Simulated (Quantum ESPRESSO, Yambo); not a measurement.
# MgSe (Fm-3m): G0W0 with and without spin-orbit coupling, part 2 of 2

Wanted: the effect of spin-orbit coupling on the quasiparticle gap of MgSe (Fm-3m).

Quantum ESPRESSO 7.5 and Yambo 5.3.0; PBE and many-body steps on it, plane waves. Known limits of the many-body steps: not at the basis limit; exchange with frozen shells missing; no spin-orbit coupling in some runs; coarse k mesh.

So far. Step 4 (Scalar-relativistic): The gap on the mesh goes from 1.81 eV to 3.64 eV, a correction of +1.83 eV. Step 5 (Empty states on the mesh, 4×4×4 mesh, 238 bands): On this mesh the gap is 1.673 eV.

The database entry behind the starting cell differs from later determinations by our own check (0.1 to 0.3 % short, probably kX units), so it need not match the best structure at ambient conditions.

**6. Conversion and set-up**

This step: Yambo 5.3.0; conversion and set-up on PBE with spin-orbit coupling, plane waves, norm-conserving pseudopotentials.

The run is started by

```bash
$ (cd o/x.save; p2y > p2y.log; mv SAVE ../..); yambo > setup.log
```

Output:

```text
 Yambo, version 5.3.0

 [02] CORE Variables Setup
 =========================

  [02.01] Unit cells
  ==================

  Cell kind             :  FCC
  Atoms in the cell     :  Mg  Se
  number of Mg atoms    :  1
  number of Se atoms    :  1

  List of atomic masses
  Mass of Mg    :  24.30500
  Mass of Se    :  78.97100

  List of atomic coordinates    : [cc]
  Mg1       :  0.000000  0.000000  0.000000  order 1
  Se1       :  5.150449  5.150449  5.150449  order 2

  Alat factors          :  5.150449  5.150449  5.150449 [a.u.]
  Direct lattice volume :  273.2531 [a.u.]
[...]
==========================================

 IBZ Q-points                                      :   8
 BZ  Q-points                                      :   64

 K/Q-points units:
 rlu = crystal or reduced units; cc = cartesian coordinates; iku = interal k-units

 Q [1]          [rlu]:  0.000000  0.000000  0.000000
 Q [2]          [rlu]: -0.29636E-17 -0.29636E-17  0.25000
 Q [3]          [rlu]:  0.59272E-17  0.59272E-17 -0.50000
[...]
Q [7]          [rlu]: -0.44101E-17 -0.50000     -0.50000
 Q [8]          [rlu]:  0.250000 -0.500000 -0.250000

  [03.01] X indexes
  =================

   [03.01.01] Sigma indexes
   ========================

 [06] Game Over & Game summary
```

**7. With spin-orbit coupling**

This step: G0W0 on PBE with spin-orbit coupling, plane waves, norm-conserving pseudopotentials.

gw4.in reads:

```
HF_and_locXC
gw0
dyson
ppa
em1d
rim_cut
RandQpts= 1000000
RandGvec= 1 RL
EXXRLvcs= 78 Ry
VXCRLvcs= 312 Ry
Chimod= "HARTREE"
% BndsRnXp
 1 | 238 |
%
NGsBlkXp= 10.5 Ry
% LongDrXp
 1 | 1 | 1 |
%
% GbndRnge
 1 | 238 |
%
DysSolver= "n"
ExtendOut
PPAPntXp= 27.21138 eV
% QPkrange
 1 | 1 | 23 | 30 |
 7 | 7 | 23 | 30 |
%
```

The run is started by

```bash
$ OMP_NUM_THREADS=1 mpirun -n 4 yambo -F gw4.in -J gw4 -C gw4 > gw4.log
```

Output:

```text
 Yambo, version 5.3.0

 [02] CORE Variables Setup
 =========================

  [... cell, symmetries and grids as in the set-up ...]

  [02.05] Energies & Occupations
  ==============================

  [X] === General ===
  [X] Electronic Temperature                        :  0.000000  0.000000 [eV K]
  [X] Bosonic    Temperature                        :  0.000000  0.000000 [eV K]
  [X] Finite Temperature mode                       : no
  [X] El. density                                   :  0.64210E+24 [cm-3]
  [X] Fermi Level                                   :  8.217943 [eV]

  [X] === Gaps and Widths ===
  [X] Conduction Band Min                           :  1.672593 [eV]
  [X] Valence Band Max                              :  0.000000 [eV]
  [X] Filled Bands                                  :  26
  [X] Empty Bands                                   :   27  238
  [X] Direct Gap                                    :  2.459782 [eV]
  [X] Direct Gap localized at k                     :  1
  [X] Indirect Gap                                  :  1.672593 [eV]
  [X] Indirect Gap between kpts                     :   1   7
  [X] Last valence band width                       :  2.676317 [eV]
  [X] 1st conduction band width                     :  3.008000 [eV]

 [03] Transferred momenta grid and indexing
 ==========================================

 IBZ Q-points                                      :   8
 BZ  Q-points                                      :   64

 K/Q-points units:
 rlu = crystal or reduced units; cc = cartesian coordinates; iku = interal k-units

 Q [1]          [rlu]:  0.000000  0.000000  0.000000
 Q [2]          [rlu]: -0.29636E-17 -0.29636E-17  0.25000
 Q [3]          [rlu]:  0.59272E-17  0.59272E-17 -0.50000
[...]
NLCC RL compoments                               :  25509
  PP Number of Atomic Species                      :  2
  NLCC RL compoments                               :  25509

 [xc] E_xc :  -19.71834 [Ha]
      E_xc :  -39.43668 [Ry]

  Local XC kind (lXC) : Perdew, Burke & Ernzerhof(X)+Perdew, Burke & Ernzerhof(C)
  Non-Local XC kind (nlXC) : Hartree-Fock

  Corrections @ K [1] :  [eV]
 <23|nlXC|23> = -17.37347  0.13513E-16 <23|lXC|23> = -13.79576  0.89292E-10
 <24|nlXC|24> = -17.37335  0.39047E-17 <24|lXC|24> = -13.79576 -0.20687E-10
 <25|nlXC|25> = -17.37335  0.25145E-17 <25|lXC|25> = -13.79576  0.22492E-09
[...]
Corrections @ K [7] :  [eV]
[...]
<29|nlXC|29> = -4.199197 -0.56568E-18 <29|lXC|29> = -8.358061 -0.46516E-09
 <30|nlXC|30> = -4.199198  0.48096E-17 <30|lXC|30> = -8.358061 -0.114020E-8

 [08] Dyson equation: Newton solver
 ==================================

  [08.01] G0W0 (W PPA)
  ====================

  [  GW  ] Bands range     :    1  238
  [GW/PPA] G damping       :  0.100000 [eV]

  QP @ state[ 1 ] K range:  1  1
  QP @ state[ 1 ] b range:  23  30
  QP @ state[ 2 ] K range:   7   7
  QP @ state[ 2 ] b range:  23  30

   Sc/G bands                                       :    1  238
   Sc/G damping                                     :  0.100000 ev
   Sc bands terminator                              : no
   Sx RL components                                 :   3215

   QP @ state[ 1 ] K range                          :  1  1
   QP @ state[ 1 ] b range                          :  23  30
   QP @ state[ 2 ] K range                          :   7   7
   QP @ state[ 2 ] b range                          :  23  30
   GF energies kind                                 : Perdew, Burke & Ernzerhof(X)+Perdew, Burke & Ernzerhof(C)
   GF WF`s kind                                     : Perdew, Burke & Ernzerhof(X)+Perdew, Burke & Ernzerhof(C)
   Xs energies kind                                 : Perdew, Burke & Ernzerhof(X)+Perdew, Burke & Ernzerhof(C)
   Xs WF`s kind                                     : Perdew, Burke & Ernzerhof(X)+Perdew, Burke & Ernzerhof(C)

 [11] Game Over & Game summary
```

Numbers from this step:

```
G0W0 gap on the points computed              : 3.485 eV
starting gap on the mesh                     : 1.673 eV
k of the valence top                         : 0, 0, 0
k of the conduction bottom                   : 0, -0.5, -0.5
least direct G0W0 gap on the computed points : 4.101 eV
Z at the valence top                         : 0.7997
Z at the conduction bottom                   : 0.8190
```

Against G0W0 in Yambo (4×4×4 mesh, 119 bands, screening to 142.9 eV, Godby-Needs plasmon pole), the gap moves by −0.154 eV.

**8. Side by side**

```
                     run   mesh  bands  screening cutoff (eV)  DFT gap (eV)  gap on the mesh (eV)  direct (eV)
     scalar-relativistic  4×4×4    119                  142.9         1.812                 3.639        4.251
with spin-orbit coupling  4×4×4    238                  142.9         1.673                 3.485        4.101
```

**9. What came out**

| Item | Value |
| --- | --- |
| scalar-relativistic | 3.639 eV |
| with spin-orbit coupling | 3.485 eV |
| known limits | not at the basis limit; exchange with frozen shells missing; no spin-orbit coupling in some runs; coarse k mesh |

What this shows: With spin-orbit coupling: −0.154 eV against scalar-relativistic, −0.140 eV of it in the start. Bands and cutoff are finite, so the gap is not at the basis limit. The miss can reach some tenths of an eV and take either sign; the mesh is an error of its own. In the G0W0 runs levels were corrected at 2 k points alone, so a gap called «on the mesh» is the least over those, and an edge elsewhere would be missed. The 4×4×4 mesh is coarse for this cell, which bears on the long-range parts of exchange and screening. The norm-conserving file of at least one element keeps a d shell over frozen s and p shells of the same row. Exchange with those shells is missing from the self-energy, an error of 0.3 to 0.9 eV in cases checked, whose sign depends on which edge lies on those atoms.

[Paths, hosts, dates, memory and timing lines, banners, echoed tables and standing remarks are left out of the program output.]

[Logs are printed without paths, hosts, clocks, repeated set-up lines and the standing remarks that a program may print on its own settings, such as how far it seeks lower states.]

[Runs of the session that timed out or met a known fault of the program may be left out.]

[Hosts, paths, dates, database ids (printed as entryN), source tags and the programs' standing remarks are cut or masked in the printed files.]
